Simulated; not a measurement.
## Ti2CBr2 (model structure): what the settings do to the optical spectrum

Aim: to see which settings the spectrum of Ti2CBr2 (model structure) depends on, and what each costs. The cell was made here by substitution or stacking, whether or not such a phase is known.

Method: DFT, PBE, plane-wave PAW, default files, scalar-relativistic, independent-particle optical response without local fields.

### Step 1. The structure

The cell holds 5 atoms: 2 Br, 2 Ti and 1 C. Cell: a = 3.408 Å, b = 3.408 Å, c = 35.498 Å, α = 90.0°, β = 90.0°, γ = 120.0°. All Cl replaced by Br in a single layer of Ti2CCl2. Vacuum lies along c. The height across the vacuum is the one that the program set for its solve, not the one typed.

### Step 2. Relaxation

Spectra hang on bond lengths, so the cell is first brought to its minimum.

This step: DFT, PBE, plane-wave PAW, default files, scalar-relativistic, relaxation.

input.yaml

```yaml
crystal:
  lattice:
    - [3.4084205, 0.0, 0.0]
    - [-1.70421025, 2.95177874, 0.0]
    - [0.0, 0.0, 21.54955126]
  atoms:
    - { symbol: Br, position: [0.0, 0.0, 0.36428425] }
    - { symbol: Br, position: [0.66666667, 0.33333333, 0.63571575] }
    - { symbol: Ti, position: [0.0, 0.0, 0.55321044] }
    - { symbol: Ti, position: [0.66666667, 0.33333333, 0.44678956] }
    - { symbol: C, position: [0.33333333, 0.66666667, 0.5] }
  periodic: [true, true, false]
kpoints:
  mp_grid: { grid: [9, 9, 1] }
scf:
  occupations: { method: fermi_dirac, width: 0.05 }
hamiltonian:
  xc: pbe
  pseudopotentials: { kind: paw }
output:
  forces: true
  stress: true
relax:
  f_tol: 0.02
  max_steps: 50
  cell: {}
```

Command:

```
$ dft run input.yaml --threads 4 --pin off --max-ram 8192MiB --backend cpu --events-out ev --progress --plain --runs-dir out
```

Numbers of over 12 decimals in the logs are rounded to 6 here.

Log:

```text
[...]
cell:  # Å, volume = 338.8895 Å³
    - [3.320160, 0.0, 0]
    - [-1.660080, 2.875343, 0]
    - [0, 0, 35.498454]
  atoms:
    - { symbol: Br, position: [4.810966401440585e-18, -1.295260200910554e-17, 0.221976] }
    - { symbol: Br, position: [0.666667, 0.333333, 0.385080] }
    - { symbol: Ti, position: [4.810966401440582e-18, -1.2952602009105538e-17, 0.333462] }
    - { symbol: Ti, position: [0.666667, 0.333333, 0.273594] }
    - { symbol: C, position: [0.333333, 0.666667, 0.303528] }
[key lines of the parts left out:]
SCF converged after 7 iterations
Free energy (F): -10822.165211 eV
Fermi energy:    -4.346779 eV
P = ½ c Tr σ = -0.0265 N/m
```

Elapsed: 13 s, on 4 threads of Intel Xeon Platinum 8375C at 2.90GHz (Ice Lake), shared host; peak memory 0.76 GiB; 47 s of CPU time.

With the open boundary the program solves in a cell lengthened to 35.5 Å along the normal; volumes below are of that cell.

Relaxation path:

```tsv
step	energy less that of the first step (eV)	largest force component (eV/Å)	volume (Å³)
1	0.0000	1.8288	357.15
2	-0.0190	2.3596	348.77
3	-0.2654	0.2186	336.05
4	-0.2742	0.2735	339.36
5	-0.2798	0.0137	339.15
6	-0.2799	0.0023	338.89
7*	-0.2782	0.0022	338.89
```

Relaxation steps marked * repeat the geometry before them on a plane-wave basis chosen anew for their cell, so energy and pressure can jump there.

The run keeps the 12 symmetry operations that it works with, so distortions that break them were not tested.

```tsv
cell as run	before	after	change
a (Å)	3.408	3.320	-2.6 %
b (Å)	3.408	3.320	-2.6 %
```

The atoms that moved most (Å, along periodic axes as changes of fractional coordinates times the final cell, across vacuum about the mean position):

```tsv
atom	dx	dy	dz	length
Ti3	0.000	0.000	-0.084	0.084
Ti4	0.000	0.000	0.084	0.084
Br1	0.000	0.000	0.030	0.030
Br2	0.000	0.000	-0.030	0.030
```

Final coordinates:

```cif
data_structure
_symmetry_space_group_name_H-M 'P 1'
_symmetry_Int_Tables_number 1
_cell_length_a 3.3202
_cell_length_b 3.3202
_cell_length_c 35.4985
_cell_angle_alpha 90.000
_cell_angle_beta 90.000
_cell_angle_gamma 120.000
_cell_volume 338.89
loop_
_atom_site_label
_atom_site_type_symbol
_atom_site_fract_x
_atom_site_fract_y
_atom_site_fract_z
_atom_site_occupancy
Br1 Br 0.00000 0.00000 0.22198 1
Br2 Br 0.66667 0.33333 0.38508 1
Ti3 Ti 0.00000 0.00000 0.33346 1
Ti4 Ti 0.66667 0.33333 0.27359 1
C5 C 0.33333 0.66667 0.30353 1
```

The relaxation ends with a largest force component of 0.0022 eV/Å.

### Step 3. Spectrum

With the density converged, the vertical transitions are summed over the zone.

This step: DFT, PBE, plane-wave PAW, default files, scalar-relativistic, independent-particle optical response without local fields.

input.yaml

```yaml
crystal:
  lattice:
    - [3.3201599595, 0.0, 0.0]
    - [-1.6600799797, 2.8753428695, 0.0]
    - [0.0, 0.0, 20.79]
  atoms:
    - { symbol: Br, position: [0.0, 0.0, 0.3607517786] }
    - { symbol: Br, position: [0.6666666667, 0.3333333333, 0.6392482214] }
    - { symbol: Ti, position: [0.0, 0.0, 0.5511123647] }
    - { symbol: Ti, position: [0.6666666667, 0.3333333333, 0.4488876353] }
    - { symbol: C, position: [0.3333333333, 0.6666666667, 0.5] }
kpoints:
  mp_grid: { grid: [12, 12, 1] }
scf:
  occupations: { method: fermi_dirac, width: 0.05 }
hamiltonian:
  xc: pbe
  pseudopotentials: { kind: paw }
output:
  optics:
    e_range: [0, 20]
    de: 0.05
    sigma: 0.05
    drude_damping: 0.1
    nscf_kmesh: { grid: [18, 18, 1] }
    bands: { spectra_wanted_up_to: 20 }
```

Log:

```text
[...]
Crystal: 5 atoms, lattice volume = 198.474 Å³
Basis set: ecut = 420 eV, 3921 PW (Γ)
Bands: 26, of which v1, the nominal top of the filled ones, is band 21 counted from 1 (20 counted from 0)
[...]
k-points: 19 of 144
[...]
SCF 1 converged in 11 iterations: F = -10822.159822 eV  dr2 = 2.25e-13
[...]
SCF converged after 11 iterations
Free energy (F): -10822.159822 eV
[...]
Fermi energy:    2.016852 eV
[...]
(head of the table of spectra)
# intraband_term = drude
# n_periodic_directions = 2
# eps1_interband_at_0(xx yy zz xy xz yz) = 49.235670 49.235670 5.360360 0.000000 -0.000000 -0.000000
# eps1_interband_at_0_completed(xx yy zz) = 49.247445 49.247445 5.371499
# k_sum = mesh_cells
# eps2_relative_error = 0.0013
# drude_weight_relative_error = 0.0035
# eps1_interband_at_0_relative_error = 0.0058
# f_sum_interband_n_eff(xx yy zz) = 31.250271 31.250271 31.805280
# f_sum_interband_n_eff_momentum_only(xx yy zz) = 27.701228 27.701228 28.145312
# fermi_ev = 2.037130
# fermi_mp_grid = 18 18 1
# fermi_mp_shift = 0 0 0
# occupation_method = fermi_dirac
# smearing_width_ev = 5e-2
# drude_damping_ev = 1e-1
# drude_plasma_energy_squared_ev2(xx yy zz xy xz yz) = 3.103420 3.103420 0.000000 -0.000000 0.000000 0.000000
# drude_plasma_energy_ev(xx yy zz) = 1.761653 1.761653 0.000000
# f_sum_intraband_n_eff(xx yy zz) = 0.446713 0.446713 0.000000
# f_sum_n_eff(xx yy zz) = 31.696984 31.696984 31.805280 of n_electrons = 42.000000
```

It took 43 s on 4 threads; peak memory 1.5 GiB; 2.8 min of CPU time.

Read-outs, printed or worked out from the files:

* strongest absorbance peak: 4.502 eV
* peak absorbance: 27.33 %
* bands summed: 103
* spectra valid up to: 27.37 eV
* program's estimate of the k-sum error in Im epsilon: 0.13 %
* electrons in the f-sum: 31.70

The absorbance of the free sheet, E ∥ x or y has structure finer than the step of the table below, so its rows give means over 1 eV, whole bins alone (the curve runs from 0.3 to 20 eV). Peaks (eV: height): 0.6: 18.4, 4.5: 27.3, 5.5: 20.4, 6.8: 17.8, 7.1: 16.3, 10.9: 25.2, 12.6: 17.3.

Absorbance of the free sheet, E ∥ x or y against photon energy; means over each step:

```tsv
photon energy (eV)	absorbance of the free sheet, E ∥ x or y (%)
1	6.49
2	3.56
3	4.95
4	13.8
5	16.8
6	11.0
7	11.5
8	11.9
9	12.1
10	20.5
11	19.8
12	14.9
13	14.3
14	11.4
15	10.1
16	8.73
17	6.86
18	5.70
19	4.38
```

### Step 4. Open boundary along the normal

A sheet's results per area should not hang on the cell's height; this step tests that.

Changes to input.yaml since step 3:

```diff
@@ -11,2 +11,3 @@
     - { symbol: C, position: [0.3333333333, 0.6666666667, 0.5] }
+  periodic: [true, true, false]
 kpoints:
```

Log:

```text
[...]
Crystal: 5 atoms, lattice volume = 337.758 Å³
Basis set: ecut = 420 eV, 6695 PW (Γ)
Bands: 26, of which v1, the nominal top of the filled ones, is band 21 counted from 1 (20 counted from 0)
[...]
k-points: 19 of 144
[...]
SCF 1 converged in 11 iterations: F = -10822.159823 eV  dr2 = 2.92e-12
[...]
SCF converged after 11 iterations
Free energy (F): -10822.159823 eV
[...]
Fermi energy:    -4.311063 eV
[...]
(head of the table of spectra)
# intraband_term = drude
# n_periodic_directions = 2
[...]
# eps1_interband_at_0_completed(xx yy zz) = 29.356256 29.356256 3.568866
# k_sum = mesh_cells
# eps2_relative_error = 0.0013
# drude_weight_relative_error = 0.0035
# eps1_interband_at_0_relative_error = 0.0058
# f_sum_interband_n_eff(xx yy zz) = 31.443099 31.443099 31.974343
# f_sum_interband_n_eff_momentum_only(xx yy zz) = 27.857628 27.857628 28.295669
# fermi_ev = -4.290788
# fermi_mp_grid = 18 18 1
# fermi_mp_shift = 0 0 0
# occupation_method = fermi_dirac
# smearing_width_ev = 5e-2
# drude_damping_ev = 1e-1
[...]
# drude_plasma_energy_ev(xx yy zz) = 1.350437 1.350437 0.000000
# f_sum_intraband_n_eff(xx yy zz) = 0.446724 0.446724 0.000000
# f_sum_n_eff(xx yy zz) = 31.889822 31.889822 31.974343 of n_electrons = 42.000000
```

Run time: 90 s. Hardware: 4 threads; peak memory 2.1 GiB.

Read-outs, printed or worked out from the files:

```
bands summed           : 139
spectra valid up to    : 29.45 eV
electrons in the f-sum : 31.89
```

The absorbance of the free sheet has structure finer than the step of the table below, so its rows give means over 0.5 eV, whole bins alone (the curve runs from 0.3 to 20 eV). Peaks (eV: height): base run 0.60: 18.4, 4.50: 27.3, 5.45: 20.4, 6.80: 17.8, 7.10: 16.3, 10.95: 25.2, 12.55: 17.3; open boundary along the normal 0.60: 18.4, 4.50: 27.3, 5.45: 20.3, 6.80: 17.7, 7.10: 16.7, 10.95: 23.7, 12.65: 17.5.

The runs together. The absorbance of the free sheet by photon energy; means over each step:

```tsv
photon energy (eV)	base run (%)	open boundary along the normal (%)
1.0	4.66	4.66
1.5	2.94	2.94
2.0	3.66	3.66
2.5	3.50	3.50
3.0	5.06	5.06
3.5	6.14	6.13
4.0	12.3	12.3
4.5	21.8	21.8
5.0	14.5	14.5
5.5	17.7	17.7
6.0	9.40	9.40
6.5	10.4	10.3
7.0	13.4	13.5
7.5	8.93	9.02
8.0	13.0	12.7
8.5	10.4	10.5
9.0	10.7	10.8
9.5	18.8	18.9
10.0	20.0	19.8
10.5	21.5	21.7
11.0	21.1	21.3
11.5	15.5	15.1
12.0	14.5	14.9
12.5	15.8	15.3
13.0	13.8	13.9
13.5	13.0	12.4
14.0	11.3	11.9
14.5	9.97	10.6
15.0	10.2	9.76
15.5	9.80	9.50
16.0	8.59	8.63
16.5	8.10	8.05
17.0	6.66	6.74
17.5	6.29	6.39
18.0	5.56	5.40
18.5	4.88	5.04
19.0	4.45	4.28
19.5	3.93	4.13
```

The strongest peak stays at 4.50 eV, at 2.1 times the base run's time.

### Step 5. Summary of results

| Property | Result |
| --- | --- |
| strongest absorbance peak | 4.50 eV |
| peak absorbance | 27.3 % |

In the base run the highest peak of the absorbance, the carriers’ rise at the lowest energies apart, is 27.3 % of normally incident light, at 4.50 eV (E ∥ x, up to 20 eV). The carriers' damping of 0.1 eV is typed, not computed; it shapes the response at the lowest energies. The run has no spin polarisation; magnetic order or correlation, untested here, could change the spectrum. In the base run the cell is 20.8 Å high, and the in-plane polarisability is (ε − 1) times that height over 4π; a run in another cell uses its own height. The Fermi-Dirac width of 0.05 eV acts as an electron temperature of 580 K in the carriers' term.

[Logs are printed without paths, hosts, clocks, repeated set-up lines and the standing remarks that a program may print on its own settings, such as how far it seeks lower states.]

[Hosts, paths, dates, database ids (printed as entryN), source tags and the programs' standing remarks are cut or masked in the printed files.]
